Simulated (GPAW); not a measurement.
# How Mg2Ge absorbs and reflects light

Aim: the dielectric function of Mg2Ge, and the optical constants that follow from it. The cell comes from an older database entry, whose edges can differ from later determinations, mostly by under a per cent.

Calculated with GPAW 26.7.0; DFT, PBE, plane-wave PAW (GPAW data sets), scalar-relativistic, RPA, optical limit.

This is a report of a sequence of runs, with most program output left out.

The database entry behind the starting cell differs from later determinations by our own check (0.1 to 0.3 % short, probably kX units), so it need not match the best structure at ambient conditions.

### 1. Starting point

The structure is cubic, space group Fm-3m (No. 225). Conventional cell: a = 6.378 Å, b = 6.378 Å, c = 6.378 Å, α = 90.00°, β = 90.00°, γ = 90.00°. Nearest to Ge lie 8 Mg at 2.76 Å. Nearest to Mg lie 4 Ge at 2.76 Å. Farther neighbours are not listed.

### 2. Ground state

The self-consistent density comes first; it also tells whether there is a gap, which decides the occupations and the need for a Drude term.

This step: DFT, PBE, plane-wave PAW (GPAW data sets), scalar-relativistic, ground state (GPAW 26.7.0).

File gs.py:

```python
from ase import Atoms
from ase.dft.bandgap import bandgap
from gpaw import GPAW, PW, FermiDirac

atoms = Atoms(['Ge', 'Mg', 'Mg'],
              cell=[[0.000000000000, 3.189000000000, 3.189000000000],
                    [3.189000000000, 0.000000000000, 3.189000000000],
                    [3.189000000000, 3.189000000000, 0.000000000000]],
              scaled_positions=[[0.000000000000, 0.000000000000, 0.000000000000],
                                [0.750000000000, 0.750000000000, 0.750000000000],
                                [0.250000000000, 0.250000000000, 0.250000000000]],
              pbc=[True, True, True])
atoms.calc = GPAW(mode=PW(500), xc='PBE', kpts={'size': (6, 6, 6), 'gamma': True},
                  occupations=FermiDirac(0.05), maxiter=150, txt='gs.txt')
print('energy (eV)', atoms.get_potential_energy())
print('Fermi level (eV)', atoms.calc.get_fermi_level())
print('valence electrons', atoms.calc.get_number_of_electrons())
print('gap (eV)', bandgap(atoms.calc, output=None)[0])
print('direct gap (eV)', bandgap(atoms.calc, direct=True, output=None)[0])
atoms.calc.write('gs.gpw')
```

Run with:

```console
$ OMP_NUM_THREADS=1 python gs.py
```

It took 10 s on 1 thread of Arm Neoverse V1, shared host; peak memory 0.15 GiB.

This step gave:

- energy: -8.521 eV
- Fermi energy: 4.620 eV
- electrons: 24

The gap, 0.13 eV, is so small that the occupations stay smeared, and the carriers that the smearing makes get a Drude term.

### 3. Bands for the response

The response needs many more empty bands than the density does.

This step: DFT, PBE, plane-wave PAW (GPAW data sets), scalar-relativistic, bands at fixed density (GPAW 26.7.0).

File nscf.py:

```python
from ase.dft.bandgap import bandgap
from gpaw import GPAW, FermiDirac

calc = GPAW('gs.gpw').fixed_density(kpts={'size': (12, 12, 12), 'gamma': True}, nbands=49, convergence={'bands': 43},
                                    occupations=FermiDirac(0.05), txt='nscf.txt')
print('gap (eV)', bandgap(calc, output=None)[0])
print('direct gap (eV)', bandgap(calc, direct=True, output=None)[0])
print('top band over the Fermi level (eV)', min(calc.get_eigenvalues(kpt=k)[42] for k in range(len(calc.get_ibz_k_points()))) - calc.get_fermi_level())
calc.write('full.gpw', mode='all')
```

Run with:

```console
$ OMP_NUM_THREADS=1 python nscf.py
```

It took 2.5 min on 1 thread; peak memory 0.27 GiB.

### 4. Dielectric function, RPA

Transitions between filled and empty bands, summed over the zone, give the optical response, so mesh, band count and broadening shape it.

The induced potential is part of this response.

This step: DFT, PBE, plane-wave PAW (GPAW data sets), scalar-relativistic, RPA, optical limit (GPAW 26.7.0).

File df.py:

```python
from gpaw.response.df import DielectricFunction

df = DielectricFunction('full.gpw', frequencies={'type': 'nonlinear', 'domega0': 0.03, 'omega2': 8},
                        ecut=50,
                        eta=0.15,
                        nbands=43,
                        rate=0.05,
                        txt='df.txt')
for direction in ['x']:
    df.get_dielectric_function(xc='RPA', direction=direction, filename=f'df_{direction}.csv')
```

Run with:

```console
$ OMP_NUM_THREADS=1 python df.py
```

Elapsed: 28 s, on 1 thread; peak memory 0.3 GiB.

Sum at mesh points, not converged in k. Im ε, E ∥ x against photon energy; read off at these points:

| photon energy (eV) | Im ε, E ∥ x |
| --- | --- |
| 0.50 | 0.524 |
| 1.00 | 1.55 |
| 1.50 | 4.26 |
| 2.00 | 12.4 |
| 2.50 | 28.0 |
| 2.62 | 31.3 |
| 3.00 | 24.5 |
| 3.50 | 20.3 |
| 4.00 | 9.10 |
| 4.50 | 6.57 |
| 5.00 | 6.13 |
| 5.50 | 4.23 |
| 6.00 | 2.55 |
| 6.50 | 2.40 |
| 7.00 | 1.50 |
| 7.50 | 1.51 |
| 8.00 | 1.05 |
| 8.50 | 0.687 |
| 9.00 | 0.577 |
| 9.50 | 0.471 |
| 10.00 | 0.377 |
| 10.50 | 0.311 |
| 11.00 | 0.248 |
| 11.50 | 0.238 |
| 12.00 | 0.229 |
| 12.50 | 0.173 |
| 13.00 | 0.152 |
| 13.50 | 0.134 |

Values under 1 per cm are given as 1; sum at mesh points, not converged in k. Absorption coefficient, E ∥ x against photon energy:

photon energy (eV), log10 absorption coefficient, E ∥ x (1/cm) and a bar from the least value:
```
      0.5        3.5 
      1.0        4.3 #########
      1.5        4.8 ###############
      2.0        5.4 ######################
      2.5        5.8 ###########################
      3.0        6.0 #############################
      3.5        6.1 ##############################
      4.0        6.1 ##############################
      4.5        6.1 ##############################
      5.0        6.1 ##############################
      5.5        6.1 ##############################
      6.0        6.1 ##############################
      6.5        6.1 ##############################
      7.0        6.1 #############################
      7.5        6.1 #############################
      8.0        6.1 #############################
      8.5        6.0 #############################
      9.0        6.0 #############################
      9.5        6.0 ############################
     10.0        6.0 ############################
     10.5        5.9 ############################
     11.0        5.9 ###########################
     11.5        5.8 ##########################
     12.0        5.7 #########################
     12.5        5.6 ########################
     13.0        5.5 ######################
     13.5        5.3 #####################
```

The loss function −Im 1/ε at q → 0, E ∥ x has structure finer than the step of the table below, so its rows give means over 0.5 eV, whole bins alone (the curve runs from 0.305 to 14.0 eV). Peaks (eV: height): 12.75: 6.35.

Sum at mesh points, not converged in k. Table of loss function −Im 1/ε at q → 0, E ∥ x by energy loss; means over each step:

| energy loss (eV) | loss function −Im 1/ε at q → 0, E ∥ x |
| --- | --- |
| 1.0 | 0.00464 |
| 1.5 | 0.00901 |
| 2.0 | 0.0194 |
| 2.5 | 0.0265 |
| 3.0 | 0.0401 |
| 3.5 | 0.0444 |
| 4.0 | 0.0613 |
| 4.5 | 0.0872 |
| 5.0 | 0.0980 |
| 5.5 | 0.110 |
| 6.0 | 0.116 |
| 6.5 | 0.144 |
| 7.0 | 0.170 |
| 7.5 | 0.207 |
| 8.0 | 0.210 |
| 8.5 | 0.232 |
| 9.0 | 0.326 |
| 9.5 | 0.406 |
| 10.0 | 0.535 |
| 10.5 | 0.742 |
| 11.0 | 1.18 |
| 11.5 | 2.13 |
| 12.0 | 3.36 |
| 12.5 | 5.49 |
| 13.0 | 5.21 |
| 13.5 | 3.02 |

Sum at mesh points, not converged in k. Table of Im ε, E ∥ x by photon energy; read off at these points:

| photon energy (eV) | without local fields | with local fields |
| --- | --- | --- |
| 0.50 | 0.598 | 0.524 |
| 1.00 | 1.77 | 1.55 |
| 1.50 | 5.05 | 4.26 |
| 2.00 | 15.1 | 12.4 |
| 2.50 | 37.1 | 28.0 |
| 2.59 | 39.8 | 30.9 |
| 2.62 | 39.7 | 31.3 |
| 3.00 | 30.5 | 24.5 |
| 3.50 | 21.8 | 20.3 |
| 4.00 | 9.26 | 9.10 |
| 4.50 | 6.81 | 6.57 |
| 5.00 | 5.57 | 6.13 |
| 5.50 | 3.82 | 4.23 |
| 6.00 | 2.13 | 2.55 |
| 6.50 | 1.80 | 2.40 |
| 7.00 | 1.20 | 1.50 |
| 7.50 | 1.07 | 1.51 |
| 8.00 | 0.724 | 1.05 |
| 8.50 | 0.489 | 0.687 |
| 9.00 | 0.447 | 0.577 |
| 9.50 | 0.360 | 0.471 |
| 10.00 | 0.295 | 0.377 |
| 10.50 | 0.254 | 0.311 |
| 11.00 | 0.218 | 0.248 |
| 11.50 | 0.214 | 0.238 |
| 12.00 | 0.204 | 0.229 |
| 12.50 | 0.164 | 0.173 |
| 13.00 | 0.161 | 0.152 |
| 13.50 | 0.148 | 0.134 |

Sum at mesh points, not converged in k. Table of reflectivity at normal incidence, E ∥ x by photon energy; read off at these points:

| photon energy (eV) | reflectivity at normal incidence, E ∥ x (%) |
| --- | --- |
| 0.500 | 35.4 |
| 0.750 | 36.6 |
| 1.000 | 38.1 |
| 1.250 | 39.6 |
| 1.500 | 43.1 |
| 1.750 | 46.0 |
| 2.000 | 46.0 |
| 2.250 | 50.3 |
| 2.500 | 54.4 |
| 2.750 | 56.8 |
| 3.000 | 55.9 |
| 3.250 | 58.9 |
| 3.500 | 61.3 |
| 3.750 | 65.5 |
| 3.936 | 66.0 |
| 4.000 | 65.4 |
| 4.250 | 59.7 |
| 4.500 | 60.9 |
| 4.750 | 55.5 |
| 5.000 | 58.7 |
| 5.250 | 60.5 |
| 5.500 | 57.7 |
| 5.750 | 62.4 |
| 5.918 | 65.9 |
| 6.000 | 65.3 |
| 6.250 | 60.4 |
| 6.500 | 60.6 |
| 6.750 | 64.8 |
| 6.820 | 65.1 |
| 7.000 | 63.5 |
| 7.250 | 57.6 |
| 7.500 | 59.4 |
| 7.750 | 61.7 |
| 8.000 | 63.6 |
| 8.250 | 66.1 |
| 8.392 | 67.6 |
| 8.500 | 67.2 |
| 8.750 | 66.5 |
| 9.000 | 63.5 |
| 9.250 | 63.1 |
| 9.500 | 63.5 |
| 9.750 | 63.0 |
| 10.000 | 63.0 |
| 10.250 | 61.7 |
| 10.500 | 61.2 |
| 10.750 | 61.1 |
| 11.000 | 58.7 |
| 11.250 | 55.9 |
| 11.500 | 50.0 |
| 11.750 | 47.6 |
| 12.000 | 41.9 |
| 12.250 | 43.1 |
| 12.500 | 37.9 |
| 12.750 | 31.9 |
| 13.000 | 25.1 |
| 13.250 | 19.9 |
| 13.500 | 16.8 |
| 13.750 | 12.1 |

From ε follow the optical constants at some laser and lamp lines:

| wavelength (nm) | n | k | R (%) | 1/α |
| --- | --- | --- | --- | --- |
| 1064 | 4.30 | 0.228 | 38.9 | 372 nm |
| 800 | 4.86 | 0.543 | 43.9 | 117 nm |
| 532 | 5.13 | 2.157 | 51.4 | 20 nm |
| 450 | 3.97 | 3.459 | 56.7 | 10 nm |
| 405 | 3.55 | 3.438 | 56.3 | 9.4 nm |
| 308 | 1.38 | 3.175 | 65.0 | 7.7 nm |
| 193 | 0.65 | 1.915 | 59.2 | 8.0 nm |

A polished face would reflect 50 % of daylight and look faintly blue (CIE x = 0.297, y = 0.317 under D65).

### 5. Results

What this shows: At this level (PBE, RPA) Mg2Ge is a semimetal or has a tiny gap, with few carriers whose number hangs on mesh and smearing,. The mesh is too coarse to trust the carriers' weight, the reflectivity or the colour to better than tens of per cent. A polished face would reflect 50 % of daylight and look faintly blue (CIE x = 0.297, y = 0.317 under D65). The carriers' damping of 0.05 eV is typed, not computed; it shapes the response at the lowest energies. The gap is so small that the smearing puts carriers across it; at a true gap they would be absent, and excitons are missing too. GPAW's carrier term has the form −ωp²/(ω + i·rate)², which damps like twice the rate and fails at low energy, so the curves leave the lowest energies out. The sum runs over mesh points 0.14 Å⁻¹ apart with no interpolation, so peaks are partly noise of the mesh, and the Drude plasma energy, a sum over the Fermi surface, isn't converged.

[Machine, clock and banner lines and Python warnings are left out of the logs.]

[Logs are printed without paths, hosts, clocks, repeated set-up lines and the standing remarks that a program may print on its own settings, such as how far it seeks lower states.]

[Hosts, paths, dates, database ids (printed as entryN), source tags and the programs' standing remarks are cut or masked in the printed files.]
